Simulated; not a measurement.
# Tc of Nb (Im-3m) from its phonons

Aim: the phonon-mediated transition temperature of Nb (Im-3m) at ambient pressure, over a range of μ*. The cell shown first is a relaxed one, from steps not shown here.

Method: DFT PBE, scalar-relativistic, plane waves, PseudoDojo norm-conserving pseudopotentials, in the first sound run; inputs show where later runs differ.

**Measured values to reproduce.**

For Nb (bulk crystal), “Assembling the puzzle of superconducting elements: A Review” (2005, arxiv:cond-mat/0410302) quotes earlier work: superconducting transition temperature (bulk, normal pressure) 9.25 K.

**1. The cell after earlier relaxation steps**

The structure is cubic, space group Im-3m (No. 229). The conventional cell has a = 3.310 Å, b = 3.310 Å, c = 3.310 Å, α = 90.00°, β = 90.00°, γ = 90.00°. Nearest to Nb lie 8 Nb at 2.87 Å.

**2. Electron–phonon run: PseudoDojo files**

The run that gives the couplings also evaluates McMillan's and Allen and Dynes's formulas and, where asked, the Eliashberg equations, over a range of μ*.

File input.yaml:

```yaml
crystal:
  lattice:
    - [-1.6548063835, 1.6548063835, 1.6548063835]
    - [1.6548063835, -1.6548063835, 1.6548063835]
    - [1.6548063835, 1.6548063835, -1.6548063835]
  atoms:
    - { symbol: Nb, position: [0.0, 0.0, 0.0] }
kpoints:
  mp_grid: { grid: [9, 9, 9] }
hamiltonian:
  xc: pbe
  pseudopotentials: { kind: nc, accuracy: standard }
scf:
  occupations: { method: methfessel_paxton, width: 0.2 }
output:
  eigenvalues: true
phonons:
  method: dfpt
  qmesh: [3, 3, 3]
  temperatures: { t_max: 1000, t_step: 50 }
  qpath:
    path:
      - [[0.0, 0.0, 0.0], [0.5, -0.5, 0.5], [0.0, 0.0, 0.5], [0.0, 0.0, 0.0], [0.25, 0.25, 0.25], [0.5, -0.5, 0.5]]
      - [[0.25, 0.25, 0.25], [0.0, 0.0, 0.5]]
    npoints: 10
  electrical_resistivity:
    mesh: [16, 16, 16]
    temperatures: [20.0, 50.0, 80.0, 100.0, 150.0, 200.0, 273.0, 300.0, 400.0, 500.0, 600.0, 800.0]
  superconductivity: { mesh: [16, 16, 16], eliashberg_equations: false }
```

Launch:

```
$ dft run input.yaml --threads 4 --pin off --max-ram 10240MiB --backend cpu --events-out ev --progress --plain --runs-dir out
```

Numbers of over 12 decimals in the logs are rounded to 6 here.

Output:

```text
Engine: dft, x86_64-unknown-linux-gnu
Pseudopotentials: kind: nc
Pseudopotential: Nb, nc, valence charge 13, recommended cutoff 1115.666836 eV (normal), Nb.nc.paw (PseudoDojo's, or run here from an input of PseudoDojo's; its table is named by hamiltonian.pseudopotentials.accuracy)
Functional definition: PBE
  parameter kappa = 0.804
  parameter beta = 0.066725
  exchange = pbe_x(kappa = kappa, mu = beta*pi^2/3)
  correlation = pbe_c(beta = beta)
Crystal: 1 atoms, lattice volume = 18.126 Å³
Basis set: ecut = 1115.666836 eV, 1505 PW (Γ), exchange–correlation on 64×64×64 points (8 copies of the dense FFT grid, shifted against one another)
Bands: 11, of which v1, the nominal top of the filled ones, is band 7 counted from 1 (6 counted from 0)
Symmetry: 48 space group operations
k-points: 35 of 729
Non-local potential: Nb, projectors of the file, l = 0: 2, l = 1: 2, l = 2: 2
Initial density: superposition of atomic densities (chi_scale 0.1, normalization cell)
Initial wavefunctions: pseudopotential atomic-orbital guess
Functional: x = pbe(κ = 0.804, μ = 0.219515), c = pbe(β = 0.066725)
SCF iter   1: F=—  HF=-1695.335292 eV  |F-HF|=—  |Δ(HF+E_count)|=         —  Δρ=7.73e-2  dr2=1.20e0  ethr=3.10e-3  ⟨swp⟩=5.9  Hψ=2746  notcnv=0
preconditioner: auto → none  [metal: Δε(μ)=0.082 eV  Ē_g=7.866 eV  σ=0.200 eV  W_gap=0.34  n_scr=0 (ndim 8)  ℏωp=19.5 eV  f_vac=0.000  D(μ)=1.18/eV (n_scr^D=12)]
SCF iter   2: F=—  HF=-1694.905694 eV  |F-HF|=—  |Δ(HF+E_count)|=   4.30e-1  S|Δr|=    0.00e0  Δρ=2.43e-2  dr2=5.16e-2  ethr=3.10e-3  ⟨swp⟩=3.7  Hψ=1138  notcnv=0  defer=6
SCF iter   3: F=—  HF=-1694.899115 eV  |F-HF|=—  |Δ(HF+E_count)|=   6.58e-3  S|Δr|=    0.00e0  Δρ=8.52e-3  dr2=4.53e-3  ethr=3.97e-4  ⟨swp⟩=1.5  Hψ=425  notcnv=0  defer=6
SCF iter   4: F=—  HF=-1694.899227 eV  |F-HF|=—  |Δ(HF+E_count)|=   1.12e-4  S|Δr|=    0.00e0  Δρ=4.46e-4  dr2=9.41e-6  ethr=3.48e-5  ⟨swp⟩=1.4  Hψ=419  notcnv=0  defer=6
SCF iter   5: F=—  HF=-1694.899242 eV  |F-HF|=—  |Δ(HF+E_count)|=   1.54e-5  S|Δr|=    0.00e0  Δρ=4.93e-5  dr2=7.48e-8  ethr=7.24e-8  ⟨swp⟩=2.9  Hψ=727  notcnv=0  defer=6
SCF iter   6: F=—  HF=-1694.899243 eV  |F-HF|=—  |Δ(HF+E_count)|=   7.13e-7  S|Δr|=    0.00e0  Δρ=3.31e-6  dr2=9.21e-10  ethr=5.75e-10  ⟨swp⟩=2.5  Hψ=605  notcnv=0  defer=6
SCF iter   7: F=-1694.899243 eV  HF=-1694.899243 eV  |F-HF|=6.82e-13  |Δ(HF+E_count)|=  1.77e-10  S|Δr|=    0.00e0  Δρ=1.29e-7  dr2=1.00e-12  ethr=1.00e-12  ⟨swp⟩=8.8  Hψ=2963  notcnv=0
SCF 1 converged in 7 iterations: F = -1694.899243 eV  dr2 = 1.00e-12
NSCF: frozen V_eff on 35 k-points
WARN: eigensolver did not converge in 16 slots of this pass, the one above among them; of largest residual over every band (k=13): 1 band(s) unlocked (lowest unlocked band 10, counted from 0; max residual 1.14e-2 eV among the unlocked bands, 1.14e-2 eV over every band); of lowest unlocked band (k=1): band 10
NSCF: frozen V_eff on 75 k-points
DFPT response loops at q = (0, 0, 0) (fractional): preconditioner auto → Kerker (q_TF=auto, 2.581 Å⁻¹) (partly filled bands, converged f_vac=0.000); β = 1.00, the filter's whole step (`scf.mixing.beta` (0.50) is not read by the response loops under this deck's `scf.mixing.preconditioner`; to damp them name `kerker` or `kerker_dos`, under which they read `scf.mixing.beta`, and type it under 1.00, their step now; both keys bind the ground state too); Broyden in place of MSR1
NSCF: frozen V_eff on 810 k-points
DFPT response loops at q = (0, 0, 0.333333) (fractional): mixed as the last ones told, above
NSCF: frozen V_eff on 810 k-points
DFPT response loops at q = (0, 0.333333, 0.333333) (fractional): mixed as the last ones told, above
NSCF: frozen V_eff on 450 k-points
DFPT response loops at q = (0.333333, 0.333333, -0.333333) (fractional): mixed as the last ones told, above
SCF iter   1: F=—  HF=-1695.335292 eV  |F-HF|=—  |Δ(HF+E_count)|=         —  Δρ=7.73e-2  dr2=1.20e0  ethr=3.10e-3  ⟨swp⟩=5.9  Hψ=2746  notcnv=0
SCF iter   2: F=—  HF=-1694.905694 eV  |F-HF|=—  |Δ(HF+E_count)|=   4.30e-1  S|Δr|=    0.00e0  Δρ=2.43e-2  dr2=5.16e-2  ethr=3.10e-3  ⟨swp⟩=3.7  Hψ=1138  notcnv=0  defer=6
SCF iter   3: F=—  HF=-1694.899115 eV  |F-HF|=—  |Δ(HF+E_count)|=   6.58e-3  S|Δr|=    0.00e0  Δρ=8.52e-3  dr2=4.53e-3  ethr=3.97e-4  ⟨swp⟩=1.5  Hψ=425  notcnv=0  defer=6
SCF iter   4: F=—  HF=-1694.899227 eV  |F-HF|=—  |Δ(HF+E_count)|=   1.12e-4  S|Δr|=    0.00e0  Δρ=4.46e-4  dr2=9.41e-6  ethr=3.48e-5  ⟨swp⟩=1.4  Hψ=419  notcnv=0  defer=6
SCF iter   5: F=—  HF=-1694.899242 eV  |F-HF|=—  |Δ(HF+E_count)|=   1.54e-5  S|Δr|=    0.00e0  Δρ=4.93e-5  dr2=7.48e-8  ethr=7.24e-8  ⟨swp⟩=2.9  Hψ=727  notcnv=0  defer=6
SCF iter   6: F=—  HF=-1694.899243 eV  |F-HF|=—  |Δ(HF+E_count)|=   7.13e-7  S|Δr|=    0.00e0  Δρ=3.31e-6  dr2=9.21e-10  ethr=5.75e-10  ⟨swp⟩=2.5  Hψ=605  notcnv=0  defer=6
SCF iter   7: F=-1694.899243 eV  HF=-1694.899243 eV  |F-HF|=4.55e-13  |Δ(HF+E_count)|=  1.77e-10  S|Δr|=    0.00e0  Δρ=1.28e-7  dr2=9.83e-13  ethr=1.00e-12  ⟨swp⟩=2.9  Hψ=1473  notcnv=0
SCF 2 converged in 7 iterations: F = -1694.899243 eV  dr2 = 9.83e-13
NSCF: frozen V_eff on 35 k-points
NSCF: frozen V_eff on 72 k-points
[...]
SCF converged after 7 iterations
Stability not checked: this state was not tested for a lower state beside it, because cold or Methfessel-Paxton smearing, or corrected tetrahedra, fill the levels in a way that the test cannot read (fill_not_monotonic; see scf.lower_state_search)
Free energy (F): -1694.899243 eV
Harris-Foulkes:  -1694.899243 eV  (|F-HF|=6.82e-13)
Internal energy: -1694.897566 eV  (E = F + TS)
E sigma→0 (E₀):  -1694.898824 eV
Entropy (-TS):   -0.001677 eV (-1.677 meV/atom)
Fermi energy:    17.854995 eV
--- Per-component energies (eV) ---
  E_band       = -66.434227
  E_kinetic    = 494.528105
  E_local      = -910.844442  (includes V_loc(G=0)·N_el)
  E_nonlocal   = 211.045552
  E_hartree    = 203.865569
  E_xc         = -355.538168
  E_vxc        = -268.894569  (∫ρ·V_xc dr)
  E_ewald      = -1337.954181
  E_smearing   = -0.001677  (= −TS)
  E_closure    = 0.000000  (closes the sum)
  Σ components = -1694.899243   (vs F -1694.899243, Δ=0.00e0)
--- Band table (eV; the first three rows and the last of 35) ---
  k-point 0: bands = [... 3 lower, -11.8245, 11.9556, 18.2249, 18.2249, 18.2249, 21.1096, 21.1096, 32.1350]
  k-point 1: bands = [... 3 lower, -11.8259, 12.4461, 17.9296, 18.1315, 18.7060, 20.7252, 21.1173, 32.4954]
  k-point 2: bands = [... 3 lower, -11.8294, 13.6058, 17.2711, 17.7859, 20.0730, 20.5346, 21.2130, 32.5232]
  k-point 34: bands = [... 3 lower, -12.7077, 14.3022, 14.3799, 22.5909, 22.5909, 23.1895, 26.2603, 28.0050]
[...]
200.00      1.1506e1             yes      1.1506e1      1.1506e1      1.1506e1        1.1845e1          1.1884e1
    273.00      1.6274e1             yes      1.6274e1      1.6274e1      1.6274e1        1.6749e1          1.6815e1
    300.00      1.8013e1             yes      1.8013e1      1.8013e1      1.8013e1        1.8550e1          1.8614e1
    400.00      2.4401e1             yes      2.4401e1      2.4401e1      2.4401e1        2.5212e1          2.5218e1
    500.00      3.0729e1             yes      3.0729e1      3.0729e1      3.0729e1        3.1884e1          3.1758e1
    600.00      3.6996e1             yes      3.6996e1      3.6996e1      3.6996e1        3.8570e1          3.8232e1
    800.00      4.9300e1             yes      4.9300e1      4.9300e1      4.9300e1        5.1964e1          5.0946e1
  mean free path at 20 K (of a tensor a third of its trace): 1654 nm by what each carries, 665 by the Fermi surface alone
  mean free path at 50 K (of a tensor a third of its trace): 50.1 nm by what each carries, 36.3 by the Fermi surface alone
  Hall coefficient in a weak field at 50 K (a third of the trace): 6.579e-11 m³/C (as a tensor it moves by 28.9 % between the two finest meshes); by each state's relaxation time: 6.781e-11 m³/C; by a constant relaxation time: 7.547e-11 m³/C
  mean free path at 80 K (of a tensor a third of its trace): 15.8 nm by what each carries, 12.8 by the Fermi surface alone
  Hall coefficient in a weak field at 80 K (a third of the trace): 7.555e-11 m³/C (as a tensor it moves by 23.4 % between the two finest meshes); by each state's relaxation time: 7.837e-11 m³/C; by a constant relaxation time: 7.547e-11 m³/C
  mean free path at 100 K (of a tensor a third of its trace): 10.4 nm by what each carries, 8.69 by the Fermi surface alone
  Hall coefficient in a weak field at 100 K (a third of the trace): 7.734e-11 m³/C (as a tensor it moves by 22.5 % between the two finest meshes); by each state's relaxation time: 7.983e-11 m³/C; by a constant relaxation time: 7.547e-11 m³/C
  mean free path at 150 K (of a tensor a third of its trace): 5.72 nm by what each carries, 4.90 by the Fermi surface alone
  Hall coefficient in a weak field at 150 K (a third of the trace): 7.898e-11 m³/C (as a tensor it moves by 21.7 % between the two finest meshes); by each state's relaxation time: 8.100e-11 m³/C; by a constant relaxation time: 7.547e-11 m³/C
  mean free path at 200 K (of a tensor a third of its trace): 4.01 nm by what each carries, 3.47 by the Fermi surface alone
  Hall coefficient in a weak field at 200 K (a third of the trace): 7.975e-11 m³/C (as a tensor it moves by 21.1 % between the two finest meshes); by each state's relaxation time: 8.162e-11 m³/C; by a constant relaxation time: 7.548e-11 m³/C
  mean free path at 273 K (of a tensor a third of its trace): 2.84 nm by what each carries, 2.45 by the Fermi surface alone
  Hall coefficient in a weak field at 273 K (a third of the trace): 8.062e-11 m³/C (as a tensor it moves by 20.3 % between the two finest meshes); by each state's relaxation time: 8.244e-11 m³/C; by a constant relaxation time: 7.547e-11 m³/C
  mean free path at 300 K (of a tensor a third of its trace): 2.56 nm by what each carries, 2.21 by the Fermi surface alone
  Hall coefficient in a weak field at 300 K (a third of the trace): 8.093e-11 m³/C (as a tensor it moves by 20.0 % between the two finest meshes); by each state's relaxation time: 8.275e-11 m³/C; by a constant relaxation time: 7.547e-11 m³/C
  mean free path at 400 K (of a tensor a third of its trace): 1.90 nm by what each carries, 1.63 by the Fermi surface alone
  Hall coefficient in a weak field at 400 K (a third of the trace): 8.221e-11 m³/C (as a tensor it moves by 18.9 % between the two finest meshes); by each state's relaxation time: 8.404e-11 m³/C; by a constant relaxation time: 7.543e-11 m³/C
  mean free path at 500 K (of a tensor a third of its trace): 1.53 nm by what each carries, 1.30 by the Fermi surface alone
  Hall coefficient in a weak field at 500 K (a third of the trace): 8.372e-11 m³/C (as a tensor it moves by 18.1 % between the two finest meshes); by each state's relaxation time: 8.557e-11 m³/C; by a constant relaxation time: 7.539e-11 m³/C
  mean free path at 600 K (of a tensor a third of its trace): 1.28 nm by what each carries, 1.08 by the Fermi surface alone
  Hall coefficient in a weak field at 600 K (a third of the trace): 8.553e-11 m³/C (as a tensor it moves by 17.6 % between the two finest meshes); by each state's relaxation time: 8.742e-11 m³/C; by a constant relaxation time: 7.536e-11 m³/C
  mean free path at 800 K (of a tensor a third of its trace): 0.993 nm by what each carries, 0.809 by the Fermi surface alone
  Hall coefficient in a weak field at 800 K (a third of the trace): 9.004e-11 m³/C (as a tensor it moves by 17.3 % between the two finest meshes); by each state's relaxation time: 9.199e-11 m³/C; by a constant relaxation time: 7.538e-11 m³/C
  the resistivity times a path that all electrons share, by the Fermi surface of the deck's mesh alone (a third of the trace): 3.989e-16 Ω·m²
  not converged in the mesh (λ; λ_tr; the resistivity at 20 K by 19.68 %; the resistivity at 50 K by 3.34 %): between neighbouring meshes, the two finest first, λ moves by 16.17 % and 33.39 %, λ_tr by 15.07 % and 8.85 % and the resistivity by up to 19.68 % and 131.28 %; an estimate, no bound, puts it up to 8.4e-7 % above the Boltzmann equation's exact value after up to 7 iterations (at most 30 are made, fewer where the estimate is under 1.0e-6 % of each spin channel's own resistivity)
  vibrations of 27 cells: unjudged by the run; compare a larger repeat
  the changes of the potential over all sites missed a rigid shift's by 0.00 % (the site terms' by 0.00 %)
  at the force constants' own smearing the fine mesh and the k-points of their solves give squared frequencies that differ by 31.5 % of the larger at the most, at (0, 0.3333, 0.3333)
--- Superconductivity: potentials and phonons of a 3×3×3 supercell ---
  pairing by harmonic phonons, in the closed forms alone; spin fluctuations are left out, and so is spin–orbit coupling
           mesh         λ    ħω_log (meV)  μ* declared at (meV)
       16×16×16    1.3852          12.708               15.650
          8×8×8    1.1612          12.451               15.536
          4×4×4    0.7735          15.725               16.824
  λ by the species' shares of the modes' patterns: Nb 1.3852
  transition temperature on the deck's mesh (K), isotropic and anisotropic, restricted to the Fermi surface (FSR) and over the full bandwidth (FBW), and the last with the density of states resolved in a narrower window:
        μ*   McMillan   Allen–Dynes      iso. FSR      iso. FBW    aniso. FSR    aniso. FBW  narrow window
      0.08     16.530        18.565             -             -             -             -              -
      0.10     15.533        17.268             -             -             -             -              -
      0.12     14.538        16.020             -             -             -             -              -
      0.13     14.043        15.412             -             -             -             -              -
      0.14     13.548        14.814             -             -             -             -              -
      0.16     12.565        13.647             -             -             -             -              -
      0.20     10.629        11.416             -             -             -             -              -
  not judged without the Eliashberg equations: between neighbouring meshes, the two finest first, λ moves by 16.17 % and 33.39 %
  vibrations of 27 cells: unjudged by the run; compare a larger repeat
  the changes of the potential over all sites missed a rigid shift's by 0.00 % (the site terms' by 0.00 %)
  at the force constants' own smearing the fine mesh and the k-points of their solves give squared frequencies that differ by 31.5 % of the larger at the most, at (0, 0.3333, 0.3333)
```

The job ended after 58 s (4 threads of Intel Xeon Platinum 8488C (Sapphire Rapids), shared host; peak memory 1.7 GiB; 3.5 min of CPU time).

The column dr2 measures how far the density is from self-consistency, as an energy; F and HF (Harris–Foulkes) agree once it is small.

This step gave:

* volume per atom: 18.13 Å³
* metallic on mesh: yes
* gap on the k-mesh: 0 eV
* zero point energy: 0.02754 eV/cell
* share of imaginary modes in the plain interpolation between solved wavevectors: 0
* highest frequency, solved or plainly interpolated: 207.8 cm⁻¹
* Debye temperature (second moment): 282 K
* resistivity at 300 K: 18.01 μΩ cm
* coupling constant λ: 1.385
* density of states at the Fermi level: 0.7485 states/eV a spin and cell
* log mean phonon energy ħω_log: 12.71 meV
* transport coupling constant λ_tr: 1.292, 1.292, 1.292 (xx, yy, zz)
* Drude plasma energy: 9.06, 9.06, 9.06 eV (xx, yy, zz)
* resistivity times mean free path: 3.989, 3.989, 3.989 × 10⁻¹⁶ Ω m² (xx, yy, zz)
* second-moment phonon energy ħω₂: 15.65 meV
* coupling λ by branch: 0.68, 0.391, 0.314 (branches by rank of frequency)

Transition temperatures:

```csv
μ*,McMillan Tc (K),Allen–Dynes Tc (K)
0.08,16.5,18.6
0.1,15.5,17.3
0.12,14.5,16
0.13,14,15.4
0.14,13.5,14.8
0.16,12.6,13.6
0.2,10.6,11.4
```

[end of part 1 of 2]

[Logs are printed without paths, hosts, clocks, repeated set-up lines and the standing remarks that a program may print on its own settings, such as how far it seeks lower states.]

[Hosts, paths, dates, database ids (printed as entryN), source tags and the programs' standing remarks are cut or masked in the printed files.]
